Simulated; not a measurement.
# How many bands does the GW gap of GeSe (Pnma) need?, part 2 of 2

How do accuracy and time trade against each other in G0W0 on GeSe (Pnma)?

G0W0 on PBE, plane waves, PAW. Known limits of the many-body steps: not at the basis limit; no spin-orbit coupling; coarse k mesh.

So far. Step 4 (1073 empty bands, screening to 190 eV): Against the run with 2×4×4 mesh, 498 empty bands, screening to 114 eV, the gap moves by +0.07 eV.

The database entry behind the starting cell differs from later determinations by our own check (about 0.3 % short), so it need not match the best structure at ambient conditions.

### Step 5. Changing the frequency model: 2×4×4 mesh, 1073 empty bands, screening to 190 eV, plasmon pole

A plasmon pole stands in for the full frequency dependence of the screening; this run shows what that costs in accuracy.

input.yaml reads:

```yaml
crystal:
  lattice:
    - [10.79, 0.0, 0.0]
    - [0.0, 3.82, 0.0]
    - [0.0, 0.0, 4.38]
  atoms:
    - { symbol: Ge, position: [0.121, 0.75, 0.894] }
    - { symbol: Ge, position: [0.621, 0.75, 0.606] }
    - { symbol: Ge, position: [0.379, 0.25, 0.394] }
    - { symbol: Ge, position: [0.879, 0.25, 0.106] }
    - { symbol: Se, position: [0.852, 0.75, 0.497] }
    - { symbol: Se, position: [0.352, 0.75, 0.003] }
    - { symbol: Se, position: [0.648, 0.25, 0.997] }
    - { symbol: Se, position: [0.148, 0.25, 0.503] }
kpoints:
  mp_grid: { grid: [2, 4, 4] }
hamiltonian:
  xc: pbe
scf:
  occupations: { method: fixed }
gw:
  n_empty_bands: 1073
  ecut_chi: 190.0
  qp_bands: [v2, c2]
  qp_kpoints: band_edges
  screening: { model: godby_needs }
```

Command:

```console
$ dft run input.yaml --threads 3 --pin off --max-ram 92160MiB --backend cuda --events-out ev --progress --plain --runs-dir out --devices 1 --max-vram 13GiB  # rebuilt from the run's record
```

Numbers of over 12 decimals in the logs are rounded to 6 here.

The log of the run:

```text
GPUs: using 1 of 1 available (devices: 1).
[...]
GPU FFT provider: cuFFT
GPU libraries: cuBLAS 13.8.2, cuFFT 12.4.0, cuSOLVER 12.3.4
Crystal: 8 atoms, lattice volume = 180.534 Å³
Basis set: ecut = 420 eV, 3547 PW (Γ)
Bands: 72, of which v1, the nominal top of the filled ones, is band 60 counted from 1 (59 counted from 0)
Symmetry: 8 space group operations
[...]
k-points: 18 of 32
[...]
1    62     10.4118    -9.4416    -3.8047   -13.1510  0.7953    10.3165    10.3165  root
[...]
15    59      7.2763   -15.5597     1.1618   -13.7629  0.7823     6.6383     6.6413  root
    15    60      7.2763   -15.5597     1.1618   -13.7629  0.7823     6.6383     6.6413  root
    15    61     10.3731    -9.3487    -3.7734   -12.9991  0.7945    10.2502    10.2501  root
    15    62     10.3731    -9.3487    -3.7734   -12.9991  0.7945    10.2502    10.2501  root
[key lines of the parts left out:]
SCF converged after 6 iterations
Free energy (F): -39057.959961 eV
Fermi energy:    8.793721 eV
```

It took 4.3 min on 1 × NVIDIA H100 80GB HBM3 (shared by 6 runs) with 3 threads of AMD EPYC 7R13 (Zen 3), shared host; peak memory 6.4 GiB.

Numbers from this step:

- bands summed: 1133
- plasmon-pole fit frequency: 30.27 eV
- RPA ε∞ on this mesh (eigenvalues): 13.15, 14.09, 21.59
- plane waves in the screening matrix: 1077
- G0W0 gap on the mesh: 1.126 eV
- k of the valence top: 0, 0, 0
- k of the conduction bottom: 0, 0, 0
- starting gap on the mesh: 0.7349 eV
- least direct G0W0 gap on the computed points: 1.126 eV

Against the run with 2×4×4 mesh, 1073 empty bands, screening to 190 eV, the gap moves by −0.04 eV.

### Step 6. Changing the files and raising the bands: 2×4×4 mesh, 1591 empty bands, screening to 247 eV, hard PAW files

Other atomic data (hard PAW) test the pseudisation: the cutoff goes from 420 to 820 eV, with the same valence electrons. Bands and screening cutoff change too, so the step is no clean test of the files.

Changes to input.yaml since step 5:

```diff
@@ -18,2 +18,3 @@
   xc: pbe
+  pseudopotentials: { kind: paw, source: dft }
 scf:
@@ -21,6 +22,6 @@
 gw:
-  n_empty_bands: 1073
-  ecut_chi: 190.0
+  n_empty_bands: 1591
+  ecut_chi: 247.0
   qp_bands: [v2, c2]
   qp_kpoints: band_edges
-  screening: { model: godby_needs }
+  screening: { model: contour_deformation }
```

The log of the run:

```text
GPUs: using 1 of 1 available (devices: 1).
[...]
GPU FFT provider: cuFFT
GPU libraries: cuBLAS 13.8.2, cuFFT 12.4.0, cuSOLVER 12.3.4
Crystal: 8 atoms, lattice volume = 180.534 Å³
Basis set: ecut = 820 eV, 9615 PW (Γ)
Bands: 72, of which v1, the nominal top of the filled ones, is band 60 counted from 1 (59 counted from 0)
Symmetry: 8 space group operations
[...]
k-points: 18 of 32
[...]
1    62     11.5176    -9.4483    -3.8472   -13.1555  0.7702    11.3778    11.3775  root
[...]
15    59      8.3813   -15.5609     1.1687   -13.7635  0.7419     7.7420     7.7527  root
    15    60      8.3813   -15.5609     1.1687   -13.7635  0.7419     7.7420     7.7527  root
    15    61     11.4786    -9.3584    -3.8078   -13.0067  0.7679    11.3193    11.3190  root
    15    62     11.4786    -9.3584    -3.8078   -13.0067  0.7679    11.3193    11.3190  root
[key lines of the parts left out:]
SCF converged after 8 iterations
Free energy (F): -39075.039463 eV
Fermi energy:    9.898639 eV
```

The job ended after 5.8 min (1 × NVIDIA H100 80GB HBM3 (shared by 6 runs) with 3 threads; peak memory 14 GiB).

Numbers from this step:

```
bands summed                                 : 1651
RPA ε∞ on this mesh (eigenvalues)            : 13.16, 14.10, 21.60
plane waves in the screening matrix          : 1589
G0W0 gap on the mesh                         : 1.191 eV
k of the valence top                         : 0, 0, 0
k of the conduction bottom                   : 0, 0, 0
starting gap on the mesh                     : 0.7348 eV
least direct G0W0 gap on the computed points : 1.191 eV
```

Against the run with 2×4×4 mesh, 1073 empty bands, screening to 190 eV, the gap moves by +0.02 eV.

### Step 7. Convergence and cost

Times are wall times on 1 × NVIDIA H100 80GB HBM3 (shared by 6 runs) with 3 threads of AMD EPYC 7R13 (Zen 3), shared host, good to a factor of about two.

| mesh | files | frequency | bands summed | cutoff (eV) | start (eV) | G0W0 (eV) | time | host memory (GiB) |
| --- | --- | --- | --- | --- | --- | --- | --- | --- |
| 2×4×4 | default PAW | contour deformation | 236 | 57 | 0.735 | 0.966 | 26 s | 1.5 |
| 2×4×4 | default PAW | contour deformation | 558 | 114 | 0.735 | 1.098 | 43 s | 2.6 |
| 2×4×4 | default PAW | contour deformation | 1133 | 190 | 0.735 | 1.167 | 2.6 min | 5.8 |
| 2×4×4 | default PAW | plasmon pole | 1133 | 190 | 0.735 | 1.126 | 4.3 min | 6.4 |
| 2×4×4 | hard PAW | contour deformation | 1651 | 247 | 0.735 | 1.191 | 5.8 min | 14 |

How the two edges are built up, in eV (the quasiparticle level is the starting level plus Σx plus Σc less Vxc):

| run | edge | start | Σx | Σc | Vxc | Z | QP |
| --- | --- | --- | --- | --- | --- | --- | --- |
| 236 bands | valence top | 8.79 | -16.49 | 1.43 | -15.09 | 0.76 | 8.82 |
| 236 bands | conduction bottom | 9.53 | -8.66 | -3.18 | -12.10 | 0.77 | 9.79 |
| 558 bands | valence top | 8.79 | -16.49 | 1.03 | -15.09 | 0.75 | 8.42 |
| 558 bands | conduction bottom | 9.53 | -8.66 | -3.45 | -12.10 | 0.77 | 9.52 |
| 1133 bands | valence top | 8.79 | -16.49 | 0.84 | -15.09 | 0.75 | 8.23 |
| 1133 bands | conduction bottom | 9.53 | -8.66 | -3.57 | -12.10 | 0.77 | 9.40 |

### Step 8. Outcome

```json
{
 "236 bands, 57 eV": "0.966 eV",
 "558 bands, 114 eV": "1.098 eV",
 "1133 bands, 190 eV": "1.167 eV",
 "estimated limit in bands and cutoff": "1.23 eV",
 "mesh and start": "2×4×4, PBE"
}
```

What this shows: A line in one over the bands through the two highest rungs gives 1.23 eV, +0.07 eV from the top rung; the pair below gives 1.19 eV, so the estimate is still climbing. The rungs stand 0.27 eV (236 bands), 0.14 eV (558 bands) and 0.07 eV (1133 bands) from it. From 236 to 1133 bands the gap moves by +0.20 eV while the time grows 6.0-fold. Σc changes by −0.58 eV at the valence top and −0.38 eV at the conduction bottom, so the levels themselves move more than the gap between them. The plasmon-pole model gives −0.04 eV against contour deformation, 10 % of the correction, and saved no time in this program. With hard PAW files and 1651 bands the gap is 1.19 eV; the line for the default PAW files gives 1.19 eV at that count, a difference of +0.003 eV that holds the line's own error too. The cheapest rung within 0.1 eV of this estimate is that with 1133 bands (2.6 min). The 2×4×4 mesh misses a band edge: over a band path and its finer mesh (run apart) the PBE gap is 0.64 eV, so the G0W0 gap over the zone may lie about 0.10 eV below its value on the mesh. The 2×4×4 mesh is coarse for this cell (its supercell is 15 Å along the shortest edge). The RPA ε∞ on it, from the PBE start, is 13.15, 14.09 and 21.59; such meshes misread the long-range screening, most where the gap is narrow. The many-body steps are scalar-relativistic: spin-orbit coupling is not in them.

[Paths, hosts, dates, memory and timing lines, banners, echoed tables and standing remarks are left out of the program output.]

[Logs are printed without paths, hosts, clocks, repeated set-up lines and the standing remarks that a program may print on its own settings, such as how far it seeks lower states.]

[Runs of the session that timed out or met a known fault of the program may be left out.]

[Cells called generated may have been cut or substituted from an entry of the Crystallography Open Database or the Materials Project.]

[Hosts, paths, dates, database ids (printed as entryN), source tags and the programs' standing remarks are cut or masked in the printed files.]
